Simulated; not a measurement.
## LaOF (P4/nmm):F_O, thermodynamic levels from a 72-atom cell

Charge states of F_O in LaOF (P4/nmm), set against the band edges. Model: a cell of 72 host atoms with 1 O taken out and 1 F put in.

Program: an electronic-structure code. Level of theory: place-levels on PBEsol runs: charge-transition levels and formation energies with image-charge correction and potential alignment at the atomic sites. Results are calculated unless marked as measured.

Report form: the programs' logs are mostly left out.

## Step 1: The starting structure

The cell holds 72 atoms: 24 La, 23 O and 25 F. Its edges and angles: a = 9.034 Å, b = 11.427 Å, c = 11.556 Å, α = 90.0°, β = 90.0°, γ = 108.4°. It derives from LaOF (space group P4/nmm). Nearest the centre at fractional (0.667, 0.667, 0.250): F45 at 0.00 Å, La39 at 2.37 Å, La42 at 2.37 Å, La41 at 2.37 Å, La38 at 2.37 Å, O46 at 2.86 Å, O12 at 2.86 Å, O48 at 2.86 Å.

The host's dielectric constants go in as inputs: (3.78, 3.78, 3.33) for the electrons alone, (17.99, 17.99, 12.96) with the ions, computed on the host (DFPT, PBEsol, on the r2SCAN cell), and a cell off the functional's own equilibrium shifts the ionic part.

The cell's shortest repeat is 9.0 Å.

## Step 2: Charge states

A transition level is the Fermi level at which two charge states cost the same, so each charge needs its own total energy, at its own relaxed structure.

Random displacements of about 0.05 Å break the site symmetry at the start, so that the relaxation can reach a distorted minimum if there is one. Forces are taken at one point at (¼, ¼, ¼). The cell holds 1 electron fewer than the neutral one, with a uniform background that keeps it neutral on the whole.

The sampling was tested on the host first: at the k-points planned (1x1x1 shifted 0.25 0.25 0.25) its energy lies 0.000 eV an atom from the dense-mesh value, under the bound of 0.02 eV set for this test; that bounds the host's error, not the defect's.

One of the inputs; charge, spin and start change from state to state.

Contents of qp1.relax/input.yaml:

```yaml
crystal:
  lattice:
    - [8.08045284, 4.04022642, 0.0]
    - [-8.08045284, 8.08045284, 0.0]
    - [0.0, 0.0, 11.55571161]
  atoms:
    - { symbol: La, position: [0.16666667, 0.41666667, 0.35805185] }
    - { symbol: La, position: [0.5, 0.25, 0.35805185] }
[... 4 atom lines left out ...]
    - { symbol: O, position: [0.0, 0.0, 0.25] }
    - { symbol: O, position: [0.33333333, 0.33333333, 0.25] }
[... 3 atom lines left out ...]
    - { symbol: O, position: [0.66666667, 0.41666667, 0.25] }
[... 2 atom lines left out ...]
    - { symbol: F, position: [0.66666667, 0.41666667, 0.0] }
[... 17 atom lines left out ...]
    - { symbol: F, position: [0.66666667, 0.41666667, 0.5] }
[... 4 atom lines left out ...]
    - { symbol: La, position: [0.5, 0.75, 0.35805185] }
    - { symbol: La, position: [0.83333333, 0.58333333, 0.35805185] }
[... 1 atom line left out ...]
    - { symbol: La, position: [0.5, 0.5, 0.14194815] }
    - { symbol: La, position: [0.83333333, 0.83333333, 0.14194815] }
    - { symbol: O, position: [0.0, 0.5, 0.25] }
    - { symbol: O, position: [0.33333333, 0.83333333, 0.25] }
    - { symbol: F, position: [0.66666667, 0.66666667, 0.25] }
    - { symbol: O, position: [0.0, 0.75, 0.25] }
    - { symbol: O, position: [0.33333333, 0.58333333, 0.25] }
    - { symbol: O, position: [0.66666667, 0.91666667, 0.25] }
    - { symbol: F, position: [0.0, 0.75, 0.0] }
[... 1 atom line left out ...]
    - { symbol: F, position: [0.66666667, 0.91666667, 0.0] }
[... 2 atom lines left out ...]
    - { symbol: F, position: [0.66666667, 0.66666667, 0.0] }
[... 12 atom lines left out ...]
    - { symbol: F, position: [0.0, 0.75, 0.5] }
[... 4 atom lines left out ...]
    - { symbol: F, position: [0.66666667, 0.66666667, 0.5] }
  host:
    repeats: [1, 2, 2]
    atoms:
      - { symbol: La, position: [0.16666667, 0.83333333, 0.71610369] }
      - { symbol: La, position: [0.5, 0.5, 0.71610369] }
      # ... 16 more atoms of the perfect host
total_charge: 1
basis:
  ecutwfc: 420
  xc_grid: 2
hamiltonian:
  xc: pbesol
kpoints:
  mp_grid: { grid: [1, 1, 1], shift: [0.25, 0.25, 0.25] }
scf:
  occupations: { method: fixed }
  max_iter: 100
output:
  forces: true
  charged_corrections:
    epsilon: [3.78, 3.78, 3.33]
    static_epsilon: [17.99, 17.99, 12.96]
    defect_position: [0.666667, 0.666667, 0.25]
relax:
  f_tol: 0.02
  max_steps: 80
  random_displacement: { amplitude: 0.05, seed: 1413 }
checkpoint:
  write: "../qp1.relax.run"
  compress: false
  write_wavefunctions: true
  write_every: 100000
```

Command:

```bash
dft run input.yaml --threads 4 --pin off --max-ram 7536MiB --backend cpu --events-out ev --progress --plain --runs-dir out
```

The relaxed structure is kept and the sampling changed to a 2×2×2 shifted mesh.

The run of this state that the levels use, under PBEsol:

Contents of qp1.point/input.yaml:

```yaml
crystal:
  checkpoint: "../qp1.relax.run"
  host: checkpoint
total_charge: 1
basis:
  ecutwfc: 420
  xc_grid: 2
hamiltonian:
  xc: pbesol
kpoints:
  mp_grid: { grid: [2, 2, 2], shift: [0.5, 0.5, 0.5] }
scf:
  occupations: { method: fermi_dirac, width: 0.01 }
  max_iter: 100
output:
  forces: true
  eigenvalues: true
  charged_corrections:
    epsilon: [3.78, 3.78, 3.33]
    static_epsilon: [17.99, 17.99, 12.96]
    defect_position: [0.666667, 0.666667, 0.25]
  eigenstates: { localisation: true }
  populations: true
  band_densities: [{ bands: [v1, v1] }, { bands: [c1, c1] }]
  write_density: true
  write_potential: true
  volumetric_format: npy
  elf: true
checkpoint:
  read: "../qp1.relax.run"
  write: "../qp1.point.run"
  compress: false
  write_wavefunctions: false
  write_every: 100000
```

Relaxations under PBEsol at one point at (¼, ¼, ¼); times on 4 threads of Intel Xeon Platinum 8259CL at 2.50GHz (Skylake/Cascade Lake), shared host:

| charge | moment (μB) | occupations | outcome | steps | largest displacement against the far atoms (Å) | time |
| --- | --- | --- | --- | --- | --- | --- |
| 0 | 1 | fixed | converged | 12 | 0.12 | 8.3 min |
| +1 | 0 | fixed | converged | 5 | 0.12 | 84 s |

Single points under PBEsol at a 2×2×2 shifted mesh; times on 4 threads of Intel Xeon Platinum 8259CL at 2.50GHz (Skylake/Cascade Lake), shared host:

| charge | moment (μB) | occupations | outcome | time |
| --- | --- | --- | --- | --- |
| 0 | 1 | fermi-dirac | converged | 4.8 min |
| +1 | 0 | fermi-dirac | converged | 2 min |

Distances (Å) from F45 to the nearest atoms after relaxation with PBEsol:

| charge | moment (μB) | 1. | 2. | 3. | 4. | 5. | 6. |
| --- | --- | --- | --- | --- | --- | --- | --- |
| 0 | 1 | La 2.42 | La 2.46 | La 2.49 | La 2.49 | O 2.75 | O 2.77 |
| +1 | 0 | La 2.48 | La 2.48 | La 2.49 | La 2.49 | O 2.79 | O 2.79 |

## Step 3: Levels against the band edges, PBEsol

A charged cell interacts with its images and the background, and its potential has another zero than the host's. place-levels removes the first by a point-charge model, screened by the static dielectric constant since the ions have relaxed around the charge, and the second by comparing potentials at atoms far from the defect.

The host is a run of the defect-free crystal in the same cutoffs, grids and k-points, so that basis and sampling errors cancel in part in the differences. Its band edges come from a run of the primitive cell that searches the zone for them. The host is run in a cell of 18 atoms on a matching mesh. Chemical potentials are energies per atom of O (O2 molecule) and F (F2 molecule), run with the same functional and cutoff.

Contents of levels.point.yaml:

```yaml
host:
  run: host.point.run
  levels_from: { run: edges.point.run }
states: [q0_M1.point.run, qp1.point.run]
geometry_from:
  q0_M1.point.run: q0_M1.relax.run
  qp1.point.run: qp1.relax.run
  host.point.run: host.relax.run
chemical_potentials:
  O:
    energy: -558.282649
    dataset: "<sha256 of the dataset>"
  F:
    energy: -797.642924
    dataset: <sha256 of the dataset>
epsilon: [3.78, 3.78, 3.33]
static_epsilon: [17.99, 17.99, 12.96]
vertical:
  - { from: qp1.point.run, to: qp1.point_neutral.run }
```

Command:

```bash
dft place-levels levels.point.yaml -- --threads 4 --pin off --max-ram 7536MiB
```

Run time: 0.35 s. Hardware: 4 threads of Intel Xeon Platinum 8259CL at 2.50GHz (Skylake/Cascade Lake), shared host.

Under PBEsol the gap is 4.61 eV, (+1/0) 4.41 eV.

Levels between the charges placed, in eV above the valence top:

|  | gap (eV) | (+1/0) |
| --- | --- | --- |
| PBEsol | 4.61 | 4.41 |

Corrections by state:

| charge | moment (μB) | image terms and alignment (eV) | band filling (eV) | ε used | over the lowest of its charge, as the program ranks them, band filling apart (eV) |
| --- | --- | --- | --- | --- | --- |
| +1 | 0.0 | 0.100 | - | principal values (12.96, 17.99, 17.99) | 0.000 |
| 0 | 1.0 | 0.000 | - | - | 0.000 |

The charged structures listed were also run neutral, and place-levels reads from each pair, by the potential or the spins, how wide the charge is by which they differ; that can be the carrier of either run.

| charge | rms radius (Å) | spread where it is widest against the cell (Å) | wide from (Å) | reading |
| --- | --- | --- | --- | --- |
| +1 | 6.1 | 3.24 | 1.48 | wide |

The neutral runs of these pairs need not share the spin of the lowest neutral state, and very wide values only mean spread over the cell.

From the program's caveats on the states, each cut to its opening words:

- charge +1: it parts from the run at its places by a charge that spreads by about 3.2 Å along one vector (1.5 Å or more is wide), by its potential at epsilon [3.78, 3.78, [...]
- charge +1: its displacements don't fall off away from the defect: farther atoms stand 0.011 Å off the host's places

Chemical potentials of the elements' reference phases, run alike. Formation energy by charge state (elemental references; gap 4.61 eV):

| charge | at valence top (eV) | at conduction bottom (eV) | correction included (eV) |
| --- | --- | --- | --- |
| +1 | -3.14 | 1.46 | 0.10 |
| 0 | 1.26 | 1.26 | 0.00 |

(Fermi level (eV), lowest formation energy (eV)): (0.00, -3.14), (0.42, -2.73), (0.84, -2.31), (1.25, -1.89), (1.67, -1.47), (2.09, -1.05), (2.51, -0.63), (2.93, -0.21), (3.35, 0.21), (3.77, 0.63), (4.19, 1.04), (4.61, 1.26)

## Step 4: Effect of the sampling

The relaxations' own energies give the levels at their sampling, for comparison.

Contents of levels.relax_mesh.yaml:

```yaml
host:
  run: host.relax.run
  levels_from: { run: edges.relax.run }
states: [q0_M1.relax.run, qp1.relax.run]
chemical_potentials:
  O:
    energy: -558.282649
    dataset: "<sha256 of the dataset>"
  F:
    energy: -797.642924
    dataset: <sha256 of the dataset>
```

Command:

```bash
dft place-levels levels.relax_mesh.yaml -- --threads 4 --pin off --max-ram 7536MiB
```

The job ended after 0.15 s (4 threads).

Levels between neighbouring charges, in eV above the valence top:

|  | gap (eV) | (+1/0) |
| --- | --- | --- |
| one point at (¼, ¼, ¼) | 4.61 | 4.41 |
| a 2×2×2 shifted mesh | 4.61 | 4.41 |

Going from one point at (¼, ¼, ¼) to a 2×2×2 shifted mesh moves the levels that carry no band-filling term by up to 0.01 eV and formation energies against the elements by up to 0.00 eV.

## Step 5: place-levels, r2SCAN

r2SCAN on the same structure is run to see how far the result rests on the functional, though not on the errors that semilocal functionals share; the sampling changes too, to one point at (¼, ¼, ¼), so differences hold both changes.

Contents of qp1.r2scan/input.yaml:

```yaml
crystal:
  checkpoint: "../qp1.relax.run"
  host: checkpoint
total_charge: 1
basis:
  ecutwfc: 500
  xc_grid: 2
hamiltonian:
  xc: r2scan
kpoints:
  mp_grid: { grid: [1, 1, 1], shift: [0.25, 0.25, 0.25] }
scf:
  occupations: { method: fermi_dirac, width: 0.01 }
  max_iter: 100
output:
  forces: true
  eigenvalues: true
  charged_corrections:
    epsilon: [3.78, 3.78, 3.33]
    static_epsilon: [17.99, 17.99, 12.96]
    defect_position: [0.666667, 0.666667, 0.25]
checkpoint:
  write: "../qp1.r2scan.run"
  compress: false
  write_wavefunctions: false
  write_every: 100000
```

Elapsed: 50 s, on 4 threads; peak memory 3.4 GiB.

Contents of levels.r2scan.yaml:

```yaml
host:
  run: host.r2scan.run
  levels_from: { run: edges.r2scan.run }
states: [q0_M1.r2scan.run, qp1.r2scan.run]
geometry_from:
  q0_M1.r2scan.run: q0_M1.relax.run
  qp1.r2scan.run: qp1.relax.run
  host.r2scan.run: host.relax.run
chemical_potentials:
  O:
    energy: -565.983079
    dataset: "<sha256 of the dataset>"
  F:
    energy: -806.855705
    dataset: <sha256 of the dataset>
```

Command:

```bash
dft place-levels levels.r2scan.yaml -- --threads 4 --pin off --max-ram 7536MiB
```

Wall time 0.23 s (4 threads).

Under r2SCAN the gap is 5.11 eV, (+1/0) 4.83 eV.

## Step 6: Side by side

Levels between neighbouring charges, in eV above each run's own valence top:

|  | gap (eV) | (+1/0) | CPU time a state at this stage (restarts are quicker than cold starts) |
| --- | --- | --- | --- |
| PBEsol, 2×2×2 shifted mesh | 4.61 | 4.41 | 13 min |
| r2SCAN on PBEsol structures, (¼, ¼, ¼) | 5.11 | 4.83 | 8.2 min |

## Step 7: Results

```
gap of the host                                                             : 4.61 eV (PBEsol)
level (plus 1/0)                                                            : 4.41 eV above the valence top
lowest of the charges placed, just above the valence top (0.02 eV)          : +1
lowest of the charges placed, just below the conduction bottom (0.02 eV)    : 0
lowest formation energy at mid-gap of the charges run, elemental references : -0.84 eV
```

In words: Of the charges placed (0 and +1), the lowest changes at 4.41 eV (+1/0) above the valence top, in a gap of 4.61 eV. Charges above +1 and below 0 were not placed, so these runs say nothing of levels that involve them. States placed: +1 at 0 μB; 0 at 1 μB. Other spin states or structures, where not listed, weren't placed. Going from one point at (¼, ¼, ¼) to a 2×2×2 shifted mesh moves the levels that carry no band-filling term by up to 0.01 eV and formation energies against the elements by up to 0.00 eV. What this leaves open: PBEsol makes the gap too small and tends to spread out bound carriers; where a gas molecule sets a chemical potential or the host's formation energy, its binding is uncorrected; spin–orbit coupling, which can matter with heavy atoms, is left out.

[Logs are printed without paths, hosts, clocks, repeated set-up lines and the standing remarks that a program may print on its own settings, such as how far it seeks lower states.]

[Hosts, paths, dates, database ids (printed as entryN), source tags and the programs' standing remarks are cut or masked in the printed files.]

[Where a table of states has a column of steps, it counts the stored structures, which are thinned; the runs took as many ionic steps or more.]

[A defect's name tells the site on which it was built; relaxed atoms can leave that site.]

[For some hosts the program warned that the k-mesh of the response run may be too coarse for force constants and the static dielectric constant; such warnings are not shown here.]
